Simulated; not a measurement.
# Screening in NaNbO3 (R-3)

Wanted: ε∞ of NaNbO3 (R-3) from perturbation theory, a sum over states and the RPA step of G0W0, with cost.

Method: linear response on LDA, plane waves, PAW.

Report form: the programs' logs are mostly left out.

## 1. Starting point

The structure is trigonal, space group R-3 (No. 148). The conventional cell has a = 5.335 Å, b = 5.335 Å, c = 15.611 Å, α = 90.00°, β = 90.00°, γ = 120.00°. Nearest to Na lie 6 O at 2.37 to 2.46 Å. Nearest to Nb lie 6 O at 1.89 to 2.11 Å. O has 2 Nb at 1.89 to 2.11 Å and 2 Na at 2.37 to 2.46 Å nearest. Farther neighbours and most contacts between anions are not listed.

Geometry: measured cell, ions relaxed with LDA. The runs that relaxed it are not among those shown. The default PAW set here is soft_2. Its files were made with PBE.

## 2. Response to a homogeneous field

ε∞ sets how strongly the crystal screens. Perturbation theory gives it with local fields and without a sum over empty bands.

This step: dielectric response by perturbation theory, LDA, plane waves, PAW.

Contents of input.yaml:

```yaml
crystal:
  lattice:
    - [2.6675, 1.5400818431, 5.2036666667]
    - [-2.6675, 1.5400818431, 5.2036666667]
    - [0.0, -3.0801636861, 5.2036666667]
  atoms:
    - { symbol: Na, position: [0.3582440726, 0.3582440726, 0.3582440726] }
    - { symbol: Na, position: [0.6417559274, 0.6417559274, 0.6417559274] }
    - { symbol: Nb, position: [0.149572231, 0.149572231, 0.149572231] }
    - { symbol: Nb, position: [0.850427769, 0.850427769, 0.850427769] }
    - { symbol: O, position: [0.5598637174, 0.9713129731, 0.1832226027] }
    - { symbol: O, position: [0.1832226027, 0.5598637174, 0.9713129731] }
    - { symbol: O, position: [0.9713129731, 0.1832226027, 0.5598637174] }
    - { symbol: O, position: [0.4401362826, 0.0286870269, 0.8167773973] }
    - { symbol: O, position: [0.8167773973, 0.4401362826, 0.0286870269] }
    - { symbol: O, position: [0.0286870269, 0.8167773973, 0.4401362826] }
kpoints:
  mp_grid: { grid: [6, 6, 6] }
hamiltonian:
  xc: lda
scf:
  occupations: { method: fixed }
dielectric: {}
```

The run is started by

```sh
$ dft run input.yaml --threads 3 --pin off --max-ram 92160MiB --backend cuda --events-out ev --progress --plain --runs-dir out --devices 1 --max-vram 13GiB
```

It took 44 s on 1 × NVIDIA H100 80GB HBM3 (shared by 6 runs) with 3 threads of AMD EPYC 7R13 (Zen 3), shared host; peak memory 2.8 GiB; 83 s of CPU time.

One over ε∞ averages 0.26, near the quarter of exact exchange in PBE0.

High-frequency dielectric tensor:

```
4.54 0.00 0.00
0.00 4.54 0.00
0.00 0.00 2.94
```

Born effective charge (e), principal values of the symmetric part by kind of site:

```tsv
atom	atoms with these values	low	middle	high	mean
Na1	2	1.13	1.13	1.43	1.23
Nb3	2	2.72	6.66	6.66	5.35
O5	6	-4.04	-1.61	-0.93	-2.19
```

In full for Nb3:

```
 6.66 -0.15  0.00
 0.15  6.66  0.00
 0.00  0.00  2.72
```

## 3. Independent-particle spectrum

The independent-particle spectrum shows where the oscillator strength lies, before excitons and local fields.

This step: independent-particle optics on LDA, plane waves, PAW.

Changes to input.yaml since step 2:

```diff
@@ -22,2 +22,4 @@
   occupations: { method: fixed }
-dielectric: {}
+  n_extra_bands: 87
+output:
+  optics: { e_range: [0, 25], de: 0.1, sigma: 0.2 }
```

It took 57 s on 1 × NVIDIA H100 80GB HBM3 (shared by 6 runs) with 3 threads; peak memory 2.4 GiB; 62 s of CPU time.

Numbers from this step:

- ε∞ without local fields (xx, yy, zz): 5.029, 5.029, 3.990
- electrons in the f-sum (xx, yy, zz): 50.60, 50.60, 50.68
- bands in the explicit sum (the static value is completed to all bands): 127

The sum gives ε∞ = 5.03 and 3.99 without local fields.

The ε₂ has structure finer than the step of the table below, so its rows give means over 1 eV, whole bins alone (the curve runs from 0 to 25 eV). Peaks (eV: height): xx=yy 4.7: 9.72, 8.8: 6.72; zz 5.4: 5.00, 9.1: 6.57.

Independent particles, no local fields, Gaussian width 0.2 eV. The ε₂ by photon energy; means over each step:

```tsv
photon energy (eV)	xx=yy	zz
3	0	0
4	1.15	0.206
5	8.37	3.23
6	5.76	3.19
7	3.26	3.23
8	5.25	4.14
9	5.65	5.70
10	2.65	3.97
11	2.11	2.47
12	1.67	1.40
13	1.32	1.18
14	1.18	1.19
15	1.08	1.33
16	1.14	1.27
17	1.05	1.15
18	0.765	0.743
19	0.858	1.07
20	1.29	1.13
21	0.813	0.823
22	0.740	0.912
23	0.735	1.00
24	0.690	0.772
```

The loss function has structure finer than the step of the table below, so its rows give means over 0.5 eV, whole bins alone (the curve runs from 0 to 25 eV). Peaks (eV: height): xx=yy 14.60: 0.845, 17.70: 0.975, 21.00: 1.09; zz 12.40: 0.882, 17.60: 0.931, 20.60: 0.836, 23.80: 0.915.

Independent particles, no local fields, Gaussian width 0.2 eV. Table of loss function by photon energy; means over each step:

```tsv
photon energy (eV)	xx=yy	zz
3.5	6.0e-6	1.8e-6
4.0	0.00335	0.00213
4.5	0.0348	0.0222
5.0	0.0841	0.0543
5.5	0.112	0.121
6.0	0.172	0.152
6.5	0.222	0.116
7.0	0.214	0.106
7.5	0.133	0.133
8.0	0.149	0.135
8.5	0.151	0.139
9.0	0.161	0.145
9.5	0.238	0.194
10.0	0.376	0.254
10.5	0.391	0.317
11.0	0.462	0.376
11.5	0.548	0.506
12.0	0.600	0.718
12.5	0.646	0.836
13.0	0.777	0.707
13.5	0.810	0.675
14.0	0.751	0.607
14.5	0.807	0.562
15.0	0.740	0.557
15.5	0.696	0.593
16.0	0.714	0.619
16.5	0.720	0.645
17.0	0.821	0.723
17.5	0.915	0.886
18.0	0.833	0.723
18.5	0.663	0.503
19.0	0.577	0.484
19.5	0.511	0.571
20.0	0.551	0.678
20.5	0.869	0.812
21.0	1.06	0.739
21.5	0.904	0.653
22.0	0.843	0.596
22.5	0.823	0.623
23.0	0.839	0.750
23.5	0.845	0.857
24.0	0.828	0.879
24.5	0.822	0.801
```

## 4. RPA screening from the G0W0 run

G0W0 replaces the xc potential by the self-energy, built once from these orbitals. Only a window of levels is corrected, while the sums run over the empty bands that the input names.

This step: G0W0 on LDA, plane waves, PAW.

Changes to input.yaml since step 3:

```diff
@@ -17,3 +17,3 @@
 kpoints:
-  mp_grid: { grid: [6, 6, 6] }
+  mp_grid: { grid: [4, 4, 4] }
 hamiltonian:
@@ -22,4 +22,7 @@
   occupations: { method: fixed }
-  n_extra_bands: 87
-output:
-  optics: { e_range: [0, 25], de: 0.1, sigma: 0.2 }
+gw:
+  n_empty_bands: 703
+  ecut_chi: 180.0
+  qp_bands: [v3, c3]
+  qp_kpoints: band_edges
+  screening: { model: contour_deformation }
```

The job ended after 54 s (1 × NVIDIA H100 80GB HBM3 (shared by 6 runs) with 3 threads; peak memory 2.5 GiB; 1.7 min of CPU time).

Numbers from this step:

- bands summed: 743
- RPA ε∞ on this mesh (eigenvalues): 2.832, 4.402, 4.402
- plane waves in the screening matrix: 713
- G0W0 gap on the mesh: 6.145 eV
- k of the valence top: 0, -0.5, -0.5
- k of the conduction bottom: 0, -0.5, -0.5
- starting gap on the mesh: 4.129 eV
- least direct G0W0 gap on the computed points: 6.145 eV

The gap on the mesh goes from 4.13 eV to 6.15 eV, a correction of +2.02 eV. Between the two edge states, bare exchange in place of the xc potential would open the gap by 11.25 eV, and correlation takes back 9.24 eV.

Mean over the mesh in bins of 0.25 1/Å. The static inverse dielectric function, diagonal by length of q+G:

```tsv
length of q+G (Å⁻¹)	static inverse dielectric function, diagonal
0.34	0.287
0.54	0.316
0.77	0.356
1.00	0.413
1.27	0.486
1.52	0.555
1.77	0.613
2.01	0.665
2.25	0.710
2.50	0.749
2.75	0.784
3.00	0.813
3.25	0.836
3.51	0.857
3.75	0.873
4.00	0.888
4.25	0.901
4.50	0.913
4.75	0.923
5.00	0.933
5.25	0.941
5.50	0.949
5.75	0.956
6.00	0.962
6.25	0.967
6.51	0.972
6.76	0.977
```

## 5. The values together

Times are wall times on 1 × NVIDIA H100 80GB HBM3 (shared by 6 runs) with 3 threads of AMD EPYC 7R13 (Zen 3), shared host, good to a factor of about two.

```tsv
method	mesh	ε∞, low	middle	high	mean	time
perturbation theory (local fields and xc kernel)	6×6×6	2.94	4.54	4.54	4.01	44 s
sum over states (no local fields)	6×6×6	3.99	5.03	5.03	4.68	57 s
RPA with local fields, on the GW mesh	4×4×4	2.83	4.40	4.40	3.88	54 s
```

## 6. Summary of results

```json
{"perturbation theory (local fields and xc kernel)": "2.94, 4.54, 4.54", "sum over states (no local fields)": "3.99, 5.03, 5.03", "RPA with local fields, on the GW mesh": "2.83, 4.40, 4.40"}
```

Mean Born effective charge: Na1 1.23, Nb3 5.35, O5 -2.19 e. Distinct peaks of the ε₂ (xx=yy) stand at 4.7 and 8.8 eV; the one at 4.7 eV is strongest. Distinct peaks of the loss function (xx=yy) stand at 14.6, 17.7 and 21.0 eV; the one at 21 eV is strongest. The sum without local fields gives 4.68 in the mean against 4.01 by perturbation theory; local fields lower ε∞ and the xc kernel gives part of it back, though the sum also carries the error of its own mesh. The RPA values on the 4×4×4 mesh average 0.97 times those of perturbation theory (means 3.88 and 4.01, which can hide unlike anisotropies). Without the xc kernel RPA should lie a little lower, as the mean does. LDA usually puts the gap too low, which tends to raise ε∞. Ions are clamped, so the lattice part of the static constant is not in these numbers.

[Paths, hosts, dates, memory and timing lines, banners, echoed tables and standing remarks are left out of the program output.]

[Logs are printed without paths, hosts, clocks, repeated set-up lines and the standing remarks that a program may print on its own settings, such as how far it seeks lower states.]

[Runs of the session that timed out or met a known fault of the program may be left out.]

[Cells called generated may have been cut or substituted from an entry of the Crystallography Open Database or the Materials Project.]

[Hosts, paths, dates, database ids (printed as entryN), source tags and the programs' standing remarks are cut or masked in the printed files.]
